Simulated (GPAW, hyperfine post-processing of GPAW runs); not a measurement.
# RbMnBr3: isotropic lines and sites in a paramagnetic 87Rb spectrum

Calculated values: DFT, revPBE+U, plane-wave PAW, GPAW setups, collinear spin, scalar-relativistic (GPAW), contact and point-dipole shifts scaled to 340 K with Θ = 0 K (a pure Curie law); spin-only moments, above the ordering temperature.

```xyz
10
Lattice="7.5600 0.0000 0.0000 -3.7800 6.5472 0.0000 0.0000 0.0000 6.3500" Properties=species:S:1:pos:R:3 pbc="T T T"
Rb    3.7800    2.1824    1.5875
Rb    0.0000    4.3648    4.7625
Br    1.8711    1.0803    4.7625
Br   -1.9089    5.4669    1.5875
Br    3.7800    4.3866    4.7625
Br    1.9089    5.4669    1.5875
Br    5.6889    1.0803    4.7625
Br    0.0000    2.1606    1.5875
Mn    0.0000    0.0000    3.1750
Mn    0.0000    0.0000    0.0000
```

87Rb MAS at 11.7 T (163.6 MHz), 40 kHz, 340 K; contact and dipolar shift alone, no orbital or quadrupolar part; lines under 1.5 % of the strongest are left out. Lines of the NMR spectrum (strongest = 100):

```tsv
position (ppm)	intensity
2748.3	2.3
2992.8	16
3237.4	27
3481.9	100
3726.4	56
3970.9	5.4
```

**Question.** Which lines are isotropic ones rather than spinning sidebands, and which Rb atoms give them?

Sidebands are spaced by 245 ppm (the spinning rate over the resonance of 163.6 MHz). An isotropic line need not be the tallest: it is the area-weighted centre of its own family of sidebands, and the one that stays put when the rate is changed. Isotropic shifts: 3482 ppm for atom 1 and the 1 atom equivalent to it (12 Mn through links of 88 to 90° (18) and 161° (6)), reduced anisotropy -546 ppm.

Cost of the run (GPAW, SCF, revPBE+U, spin-polarised, RbMnBr3, 10 atoms, k-mesh 3×3×3, cutoff 500 eV): 79 s of wall time on 4 MPI ranks of Arm Neoverse V1, shared host.

[Logs are printed without paths, hosts, clocks, repeated set-up lines and the standing remarks that a program may print on its own settings, such as how far it seeks lower states.]

[Hosts, paths, dates, database ids (printed as entryN), source tags and the programs' standing remarks are cut or masked in the printed files.]
